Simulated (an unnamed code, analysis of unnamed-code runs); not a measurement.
**Migration in GeP2O7 (P-1): V_O hop (2.5 Å), charge 0**

Wanted: path and barrier of a jump of O in GeP2O7 (P-1) at charge 0. The case: V_O hop (2.5 Å), in a cell of 40 host atoms with 1 O taken out.

Program: the unnamed code. Level of theory: plane-wave PAW DFT, PBEsol; nudged elastic band between two relaxed defect structures. Results are calculated unless marked as measured.

## (1) Starting point

The cell holds 39 atoms: 4 Ge, 8 P and 27 O. Cell: a = 7.146 Å, b = 9.188 Å, c = 7.790 Å, α = 89.8°, β = 93.4°, γ = 68.7°. It derives from GeP2O7 (space group P-1). Nearest the centre at fractional (0.451, 0.746, 0.733): P11 at 0.90 Å, O28 at 1.23 Å, O22 at 2.19 Å, O36 at 2.23 Å, Ge4 at 2.97 Å, O20 at 3.05 Å, Ge2 at 3.08 Å, O17 at 3.15 Å.

The cell's shortest repeat is 7.1 Å.

## (2) Relaxation of the start point, charge 0

A barrier is counted from a minimum, so both ends are relaxed first. Small random displacements break the symmetry of the ideal sites, so that the defect can distort if it gains by it.

q0.start/input.yaml

```yaml
crystal:
  lattice:
    - [2.89999901, 6.53140998, -0.0018195]
    - [-6.46768044, 6.52599553, -0.00755796]
    - [-0.38725102, -0.32745982, 7.77378949]
  atoms:
    - { symbol: Ge, position: [0.0, 0.5, 0.5] }
    - { symbol: Ge, position: [0.5, 0.0, 0.5] }
    - { symbol: Ge, position: [0.0, 0.0, 0.0] }
    - { symbol: Ge, position: [0.5, 0.5, 0.0] }
    - { symbol: P, position: [0.07080749, 0.18308715, 0.3106865] }
    - { symbol: P, position: [0.57080749, 0.68308715, 0.3106865] }
    - { symbol: P, position: [0.42919251, 0.31691285, 0.6893135] }
    - { symbol: P, position: [0.92919251, 0.81691285, 0.6893135] }
    - { symbol: P, position: [0.17035595, 0.69077021, 0.23712346] }
    - { symbol: P, position: [0.67035595, 0.19077021, 0.23712346] }
    - { symbol: P, position: [0.32964405, 0.80922979, 0.76287654] }
    - { symbol: P, position: [0.82964405, 0.30922979, 0.76287654] }
    - { symbol: O, position: [0.07068426, 0.86517353, 0.19358767] }
    - { symbol: O, position: [0.57068426, 0.36517353, 0.19358767] }
    - { symbol: O, position: [0.92931574, 0.13482647, 0.80641233] }
    - { symbol: O, position: [0.22437449, 0.07012838, 0.43941711] }
    - { symbol: O, position: [0.72437449, 0.57012838, 0.43941711] }
    - { symbol: O, position: [0.27562551, 0.42987162, 0.56058289] }
    - { symbol: O, position: [0.77562551, 0.92987162, 0.56058289] }
    - { symbol: O, position: [0.36446521, 0.6681179, 0.3641005] }
    - { symbol: O, position: [0.86446521, 0.1681179, 0.3641005] }
    - { symbol: O, position: [0.13553479, 0.8318821, 0.6358995] }
    - { symbol: O, position: [0.63553479, 0.3318821, 0.6358995] }
    - { symbol: O, position: [0.44884715, 0.14645121, 0.67606487] }
    - { symbol: O, position: [0.94884715, 0.64645121, 0.67606487] }
    - { symbol: O, position: [0.05115285, 0.35354879, 0.32393513] }
    - { symbol: O, position: [0.55115285, 0.85354879, 0.32393513] }
    - { symbol: O, position: [0.47333219, 0.85600701, 0.65905972] }
    - { symbol: O, position: [0.97333219, 0.35600701, 0.65905972] }
    - { symbol: O, position: [0.02666781, 0.64399299, 0.34094028] }
    - { symbol: O, position: [0.52666781, 0.14399299, 0.34094028] }
    - { symbol: O, position: [0.40448681, 0.36136239, 0.87815665] }
    - { symbol: O, position: [0.90448681, 0.86136239, 0.87815665] }
    - { symbol: O, position: [0.09551319, 0.13863761, 0.12184335] }
    - { symbol: O, position: [0.59551319, 0.63863761, 0.12184335] }
    - { symbol: O, position: [0.26012337, 0.90808429, 0.92051838] }
    - { symbol: O, position: [0.76012337, 0.40808429, 0.92051838] }
    - { symbol: O, position: [0.23987663, 0.59191571, 0.07948162] }
    - { symbol: O, position: [0.73987663, 0.09191571, 0.07948162] }
basis:
  ecutwfc: 420
  xc_grid: 2
hamiltonian:
  xc: pbesol
kpoints:
  mp_grid: { grid: [1, 1, 1] }
scf:
  occupations: { method: fixed }
  max_iter: 100
output:
  forces: true
relax:
  f_tol: 0.02
  max_steps: 70
  random_displacement: { amplitude: 0.03, seed: 7013 }
```

Run with:

```sh
$ dft run input.yaml --threads 4 --pin off --max-ram 7536MiB --backend cpu --events-out ev --progress --plain --runs-dir out
```

Numbers of over 12 decimals in the logs are rounded to 6 here.

What it wrote:

```text
[... repeated set-up lines and file paths are left out, and long positions are rounded to six places ...]
The last accepted step is kept in <dir> (removed where the run ends without a failure and the disk answers)
Engine: dft, x86_64-unknown-linux-gnu
Pseudopotentials: kind: paw
Pseudopotential: Ge, paw, valence charge 14, recommended cutoff 420 eV (normal), Ge.paw
Pseudopotential: P, paw, valence charge 5, recommended cutoff 420 eV (normal), P.paw
Pseudopotential: O, paw, valence charge 6, recommended cutoff 420 eV (normal), O.paw
Functional definition: PBEsol
  exchange = pbesol_x
  correlation = pbesol_c
Crystal: 39 atoms, lattice volume = 475.514 Å³
Basis set: ecut = 420 eV, 9261 PW (Γ), exchange–correlation on 96×128×108 points (8 copies of the dense FFT grid, shifted against one another)
Bands: 168, of which v1, the nominal top of the filled ones, is band 129 counted from 1 (128 counted from 0)
Symmetry: 1 space group operations
k-points: 1
Non-local potential: Ge, projectors of the file, l = 0: 2, l = 1: 2, l = 2: 3, l = 3: 1
Non-local potential: P, projectors of the file, l = 0: 2, l = 1: 2, l = 2: 2
Non-local potential: O, projectors of the file, l = 0: 2, l = 1: 2, l = 2: 1
PAW form: soft (Blöchl's): semilocal exchange-correlation on the pseudo side does not see the compensation charge
PAW frozen core: Ge, regenerated for the run's functional, and the local potential with it (the file was generated under x = pbe(κ = 0.804, μ = 0.219515), c = pbe(β = 0.066725))
PAW frozen core: P, regenerated for the run's functional, and the local potential with it (the file was generated under x = pbe(κ = 0.804, μ = 0.219515), c = pbe(β = 0.066725))
PAW frozen core: O, regenerated for the run's functional, and the local potential with it (the file was generated under x = pbe(κ = 0.804, μ = 0.219515), c = pbe(β = 0.066725))
PAW one-centre angular grid: Ge, 590 points (default); XC on 64 Gauss nodes
PAW one-centre angular grid: P, 110 points (default); XC on 64 Gauss nodes
PAW one-centre angular grid: O, 110 points (default); XC on 64 Gauss nodes
Initial density: superposition of atomic densities (neutral atoms: chi_scale 0, normalization atom), corrected by the library's trained network
Initial wavefunctions: pseudopotential atomic-orbital guess
Functional: x = pbesol(κ = 0.804, μ = 0.123457), c = pbesol(β = 0.046)
SCF iter   1: F=—  HF=-38086.244627 eV  |F-HF|=—  |Δ(HF+E_count)|=         —  Δρ=1.25e-2  dr2=5.77e-1  ethr=1.77e-3  ⟨swp⟩=6.0  Hψ=612  notcnv=0  defer=37
preconditioner: auto → Resta (q_TF=auto, 2.464 Å⁻¹)  ε∞=3.0  [insulator: Δε(μ)=2.609 eV  Ē_g=19.111 eV  n_scr=120 (ndim 8)  ℏωp=27.4 eV  f_vac=0.167  ε∞_Penn≈3.0]
SCF iter   2: F=—  HF=-38086.077944 eV  |F-HF|=—  |Δ(HF+E_count)|=   1.67e-1  Δρ=2.40e-3  dr2=1.72e-2  ethr=2.24e-4  ⟨swp⟩=3.0  Hψ=262  notcnv=0  defer=37
SCF iter   3: F=—  HF=-38086.076853 eV  |F-HF|=—  |Δ(HF+E_count)|=   1.09e-3  Δρ=1.15e-3  dr2=5.08e-3  ethr=6.65e-6  ⟨swp⟩=3.0  Hψ=290  notcnv=0  defer=33
automatic band count: iteration 3 solves 164 bands in place of 168: the levels show a gap, and the empty bands left out lie too high to hold charge; the band table lists the bands solved (type scf.n_extra_bands for more)
SCF iter   4: F=—  HF=-38086.078429 eV  |F-HF|=—  |Δ(HF+E_count)|=   1.58e-3  Δρ=4.28e-4  dr2=6.97e-4  ethr=1.97e-6  ⟨swp⟩=2.0  Hψ=217  notcnv=0  defer=33
SCF iter   5: F=—  HF=-38086.078430 eV  |F-HF|=—  |Δ(HF+E_count)|=   1.16e-6  Δρ=1.33e-4  dr2=8.97e-5  ethr=2.70e-7  ⟨swp⟩=3.0  Hψ=264  notcnv=0  defer=33
SCF iter   6: F=—  HF=-38086.078474 eV  |F-HF|=—  |Δ(HF+E_count)|=   4.35e-5  Δρ=6.30e-5  dr2=1.85e-5  ethr=3.48e-8  ⟨swp⟩=3.0  Hψ=261  notcnv=0  defer=33
SCF iter   7: F=-38086.078482 eV  HF=-38086.078480 eV  |F-HF|=1.79e-6  |Δ(HF+E_count)|=   6.46e-6  Δρ=2.20e-5  dr2=2.58e-6  ethr=3.88e-9  ⟨swp⟩=5.0  Hψ=531  notcnv=0
SCF 1 converged in 7 iterations: F = -38086.078482 eV  dr2 = 2.58e-6
  greatest PAW one-centre occupation: 0.999 electrons in one spin orbital (limit 2), on the Ge atom at site 1 (counted from 0), in its partial waves of l = 2
relax step   1: F+E_penalty+E_count = -38086.07848214 eV  Δ(F+E_penalty+E_count) = +0.000e0 eV  max|allowed force component| = 3.263e0 eV/Å  Δτ_max = 0.0000 Å  (7 SCF iters, dr2 threshold 1.00e-5 eV, accepted)
[... the SCF cycles and remarks between the steps are left out from here to the last step ...]
relax step   2: F+E_penalty+E_count = -38086.67427806 eV  Δ(F+E_penalty+E_count) = -5.958e-1 eV  max|allowed force component| = 1.845e0 eV/Å  Δτ_max = 0.1205 Å  (6 SCF iters, dr2 threshold 1.00e-4 eV, accepted)
relax step   3: F+E_penalty+E_count = -38086.84939883 eV  Δ(F+E_penalty+E_count) = -1.751e-1 eV  max|allowed force component| = 1.032e0 eV/Å  Δτ_max = 0.2000 Å  (6 SCF iters, dr2 threshold 1.00e-4 eV, accepted)
relax step   4: F+E_penalty+E_count = -38086.97308379 eV  Δ(F+E_penalty+E_count) = -1.237e-1 eV  max|allowed force component| = 4.577e-1 eV/Å  Δτ_max = 0.1563 Å  (6 SCF iters, dr2 threshold 1.00e-4 eV, accepted)
relax step   5: F+E_penalty+E_count = -38087.06519480 eV  Δ(F+E_penalty+E_count) = -9.211e-2 eV  max|allowed force component| = 9.240e-2 eV/Å  Δτ_max = 0.0928 Å  (6 SCF iters, dr2 threshold 4.12e-5 eV, accepted)
relax step   6: F+E_penalty+E_count = -38087.06998580 eV  Δ(F+E_penalty+E_count) = -4.791e-3 eV  max|allowed force component| = 6.574e-2 eV/Å  Δτ_max = 0.0238 Å  (7 SCF iters, dr2 threshold 5.34e-7 eV, accepted)
SCF iter   1: F=—  HF=-38087.070311 eV  |F-HF|=—  |Δ(HF+E_count)|=         —  Δρ=8.57e-4  dr2=1.36e-3  ethr=4.68e-6  ⟨swp⟩=4.0  Hψ=294  notcnv=0  defer=33
automatic band count: iteration 1 solves 164 bands in place of 168: the levels show a gap, and the empty bands left out lie too high to hold charge; the band table lists the bands solved (type scf.n_extra_bands for more)
SCF iter   2: F=—  HF=-38087.069992 eV  |F-HF|=—  |Δ(HF+E_count)|=   3.19e-4  Δρ=4.44e-4  dr2=3.60e-4  ethr=5.25e-7  ⟨swp⟩=3.0  Hψ=306  notcnv=0  defer=33
SCF iter   3: F=—  HF=-38087.069939 eV  |F-HF|=—  |Δ(HF+E_count)|=   5.26e-5  Δρ=1.70e-4  dr2=1.07e-4  ethr=1.39e-7  ⟨swp⟩=2.0  Hψ=260  notcnv=0  defer=33
SCF iter   4: F=—  HF=-38087.069912 eV  |F-HF|=—  |Δ(HF+E_count)|=   2.67e-5  Δρ=2.94e-5  dr2=3.13e-6  ethr=4.14e-8  ⟨swp⟩=2.0  Hψ=231  notcnv=0  defer=33
SCF iter   5: F=—  HF=-38087.070705 eV  |F-HF|=—  |Δ(HF+E_count)|=   7.93e-4  Δρ=1.27e-5  dr2=6.47e-7  ethr=1.21e-9  ⟨swp⟩=4.0  Hψ=376  notcnv=0  defer=33
SCF iter   6: F=-38087.070705 eV  HF=-38087.070705 eV  |F-HF|=7.39e-9  |Δ(HF+E_count)|=   4.39e-9  Δρ=4.56e-6  dr2=9.10e-8  ethr=3.88e-11  ⟨swp⟩=4.0  Hψ=653  notcnv=0
SCF 7 converged in 6 iterations: F = -38087.070705 eV  dr2 = 9.10e-8
relax step   7: F+E_penalty+E_count = -38087.07070527 eV  Δ(F+E_penalty+E_count) = -7.195e-4 eV  max|allowed force component| = 1.475e-2 eV/Å  Δτ_max = 0.0064 Å  (6 SCF iters, accepted)
SCF converged after 6 iterations
Free energy (F): -38087.070705 eV
Harris-Foulkes:  -38087.070705 eV  (|F-HF|=7.39e-9)
Internal energy: -38087.070705 eV  (E = F + TS)
E sigma→0 (E₀):  -38087.070705 eV
Fermi energy:    4.140394 eV
--- Per-component energies (eV) ---
  E_band       = -1625.029843
  E_kinetic    = 5846.738180
  E_local      = -26156.222031  (includes V_loc(G=0)·N_el)
  E_nonlocal   = 3264.215123
  E_hartree    = 10523.896418
  E_xc         = -2760.431449
  E_vxc        = -3277.219379  (∫ρ·V_xc dr)
  E_paw        = -16510.295641  (= ΣΔE_a)
  E_vpaw       = -2350.406245  (= ΣTr[D̂ρ^β])
  E_aug_tail   = 0.068812  (compensation charges beyond the density's cutoff)
  E_ewald      = -12300.033405
  E_core_change = 4.993287  (= ΣΔE_core)
  E_smearing   = -0.000000  (= −TS)
  E_closure    = 0.000000  (closes the sum)
  Σ components = -38087.070705   (vs F -38087.070705, Δ=0.00e0)
--- Forces (eV/Å), atoms counted from 1 ---
  atom   1  Ge    -0.00676939     0.00156686     0.00475022
  atom   2  Ge     0.00881445    -0.00465904     0.00164790
  atom   3  Ge    -0.00306405     0.01422529    -0.00518232
  atom   4  Ge    -0.00573630     0.00015050    -0.00420179
  atom   5  P      0.00743584    -0.00125366     0.00146929
  atom   6  P     -0.00934789    -0.00175857    -0.00746508
  atom   7  P      0.00783596    -0.00815290     0.00956486
  atom   8  P      0.00170700     0.01475460     0.00224882
  atom   9  P     -0.00501266     0.00349875    -0.00116738
  atom  10  P     -0.00315075    -0.00620900    -0.00139855
  atom  11  P      0.00557026     0.01351392    -0.00406632
  atom  12  P     -0.00647863    -0.00209293    -0.00240849
  atom  13  O      0.00240876    -0.00311189     0.00125070
  atom  14  O      0.00325610    -0.00041300     0.00123834
  atom  15  O      0.00643420     0.00218593     0.00417289
  atom  16  O     -0.00337186    -0.00176758    -0.00449026
  atom  17  O      0.00692889     0.00733362     0.00382070
  atom  18  O     -0.00943297    -0.00556406    -0.00569472
  atom  19  O      0.00232542    -0.00471442     0.00410209
  atom  20  O      0.00173477     0.00239072    -0.00018680
  atom  21  O     -0.00131195    -0.00025573    -0.00481299
  atom  22  O      0.00024624    -0.00791716     0.00318240
  atom  23  O      0.00300457     0.00224525     0.00062880
  atom  24  O     -0.00815379     0.00187325     0.00451388
  atom  25  O     -0.00076326    -0.00135423    -0.00200311
  atom  26  O      0.00213415     0.00172804    -0.00403391
  atom  27  O      0.00543458    -0.00211204     0.00049121
  atom  28  O      0.00142877    -0.00684343    -0.00095754
  atom  29  O      0.00047927     0.00099306    -0.00085622
  atom  30  O      0.00180600     0.00106697    -0.00091913
  atom  31  O      0.00048343    -0.00164245     0.00226178
  atom  32  O     -0.00169946    -0.00244179    -0.00033865
  atom  33  O      0.00105994    -0.00732215    -0.00522940
  atom  34  O     -0.00417593     0.00007366     0.00138680
  atom  35  O      0.00117116     0.00298760     0.00047359
  atom  36  O     -0.01029796    -0.00485646     0.00447905
  atom  37  O      0.00778085    -0.00266320     0.00186260
  atom  38  O      0.00107296     0.00127008     0.00118491
  atom  39  O     -0.00182290     0.00531166     0.00071284
  max |Σ_I F_I| component: 6.41e-5 eV/Å
--- Relaxed structure (7 steps of the walk, 7 accepted, 0 SCFs on fresh bases) ---
  F+E_penalty+E_count = -38087.07070527 eV   max|allowed force component| = 1.475e-2 eV/Å
  atoms:
    - { symbol: Ge, position: [-0.001544, 0.499100, 0.497018] }
    - { symbol: Ge, position: [0.502683, -0.002810, 0.508624] }
    - { symbol: Ge, position: [-0.001673, -0.000982, 0.001148] }
    - { symbol: Ge, position: [0.496985, 0.509814, -0.004258] }
    - { symbol: P, position: [0.072415, 0.180523, 0.312857] }
    - { symbol: P, position: [0.569400, 0.682505, 0.312741] }
    - { symbol: P, position: [0.428092, 0.321831, 0.681305] }
    - { symbol: P, position: [0.933308, 0.811742, 0.692454] }
    - { symbol: P, position: [0.167205, 0.692286, 0.236228] }
    - { symbol: P, position: [0.668797, 0.191539, 0.236379] }
    - { symbol: P, position: [0.347005, 0.788697, 0.782960] }
    - { symbol: P, position: [0.827292, 0.313289, 0.758573] }
    - { symbol: O, position: [0.068670, 0.866788, 0.197939] }
    - { symbol: O, position: [0.572312, 0.365101, 0.184191] }
    - { symbol: O, position: [0.917479, 0.141650, 0.812108] }
    - { symbol: O, position: [0.224999, 0.067762, 0.444149] }
    - { symbol: O, position: [0.722740, 0.563510, 0.437033] }
    - { symbol: O, position: [0.275935, 0.432051, 0.549453] }
    - { symbol: O, position: [0.782597, 0.930024, 0.563613] }
    - { symbol: O, position: [0.363106, 0.666163, 0.361885] }
    - { symbol: O, position: [0.862786, 0.170210, 0.363415] }
    - { symbol: O, position: [0.149327, 0.809097, 0.647695] }
    - { symbol: O, position: [0.635191, 0.334659, 0.629121] }
    - { symbol: O, position: [0.449481, 0.150074, 0.680515] }
    - { symbol: O, position: [0.940930, 0.643646, 0.673786] }
    - { symbol: O, position: [0.051985, 0.351414, 0.324487] }
    - { symbol: O, position: [0.552800, 0.851243, 0.333139] }
    - { symbol: O, position: [0.483320, 0.845608, 0.673481] }
    - { symbol: O, position: [0.979309, 0.352708, 0.658492] }
    - { symbol: O, position: [0.022514, 0.641448, 0.333451] }
    - { symbol: O, position: [0.526036, 0.144407, 0.341385] }
    - { symbol: O, position: [0.394909, 0.380803, 0.865156] }
    - { symbol: O, position: [0.903051, 0.858883, 0.880527] }
    - { symbol: O, position: [0.096246, 0.137078, 0.123600] }
    - { symbol: O, position: [0.592954, 0.646034, 0.120524] }
    - { symbol: O, position: [0.255543, 0.908274, 0.924185] }
    - { symbol: O, position: [0.749746, 0.427981, 0.904146] }
    - { symbol: O, position: [0.236834, 0.597338, 0.074827] }
    - { symbol: O, position: [0.739132, 0.089212, 0.081051] }
```

Elapsed: 5.8 s, on 4 threads of AMD EPYC 9R45, shared host; peak memory 0.63 GiB; 19 s of CPU time.

The steps of the relaxation:

```
step  energy less that of the first step (eV)  largest force component (eV/Å)
   1                                   0.0000                          3.2625
   2                                  -0.5958                          1.8447
   3                                  -0.7709                          1.0322
   4                                  -0.8946                          0.4577
   5                                  -0.9867                          0.0924
   6                                  -0.9915                          0.0657
   7                                  -0.9922                          0.0148
```

The atoms that moved most (Å, from the sites as typed, ahead of the random displacement, the mean shift of all atoms taken out):

```
atom      dx      dy      dz  length
 P11   0.175  -0.025   0.155   0.235
 O22   0.183  -0.060   0.091   0.213
 O37  -0.152   0.070  -0.129   0.211
 O32  -0.148   0.071  -0.102   0.194
 O28   0.091  -0.005   0.111   0.143
 O15  -0.081  -0.032   0.043   0.097
 Ge4  -0.070   0.048  -0.034   0.092
 O18  -0.009   0.022  -0.088   0.091
```

The relaxed structure:

```xyz
39
Lattice="2.9000 6.5314 -0.0018 -6.4677 6.5260 -0.0076 -0.3873 -0.3275 7.7738" Properties=species:S:1:pos:R:3 pbc="T T T"
Ge   -3.4250    3.0843    3.8599
Ge    1.2790    3.0983    3.9530
Ge    0.0011   -0.0177    0.0089
Ge   -1.8544    6.5745   -0.0379
P    -1.0787    1.5486    2.4306
P    -2.8841    8.0706    2.4250
P    -1.1039    4.6732    5.2931
P    -2.8117   11.1665    5.3752
P    -4.0841    5.5326    1.8308
P     0.6092    5.5408    1.8349
P    -4.3979    7.1571    6.0800
P     0.0791    7.1995    5.8931
O    -5.4836    6.0403    1.5321
O    -0.7730    6.0603    1.4281
O     1.4301    6.6509    6.3104
O     0.0422    1.7663    3.4518
O    -1.7179    8.2549    3.3918
O    -2.2069    4.4419    4.2676
O    -3.9638   10.9962    4.3730
O    -3.3957    6.6005    2.8075
O     1.2605    6.6270    2.8223
O    -5.0508    6.0434    5.0287
O    -0.5660    6.1267    4.8870
O     0.0693    3.6923    5.2882
O    -1.6951   10.1254    5.2313
O    -2.2477    2.5266    2.5197
O    -4.0315    9.0567    2.5823
O    -4.3283    8.4547    5.2282
O     0.3038    8.4824    5.1145
O    -4.2125    4.2239    2.5873
O     0.4593    4.2664    2.6518
O    -1.6527    4.7811    6.7219
O    -3.2771   11.2149    6.8369
O    -0.6553    1.4827    0.9596
O    -2.5055    8.0494    0.9310
O    -5.4912    7.2938    7.1771
O    -0.9439    7.3938    7.0240
O    -3.2055    5.4206    0.5767
O     1.5351    5.3832    0.6281
```

Neighbours of O28 at the end:

```
atom  distance (Å)
 P11         1.554
 Ge2         1.937
 O22         2.525
 O36         2.549
 O19         2.706
 O24         2.720
 O27         2.730
 O16         2.758
```

This step gave:

- free energy: -38087.0707 eV
- largest move from the ideal geometry of this structure, a common shift of the far atoms taken out: 0.2688 Å

The relaxation gained 0.992 eV and ended with a largest force component of 0.015 eV/Å.

(Continued in part 2 of 4.)

[Logs are printed without paths, hosts, clocks, repeated set-up lines and the standing remarks that a program may print on its own settings, such as how far it seeks lower states.]

[Hosts, paths, dates, database ids (printed as entryN), source tags and the programs' standing remarks are cut or masked in the printed files.]
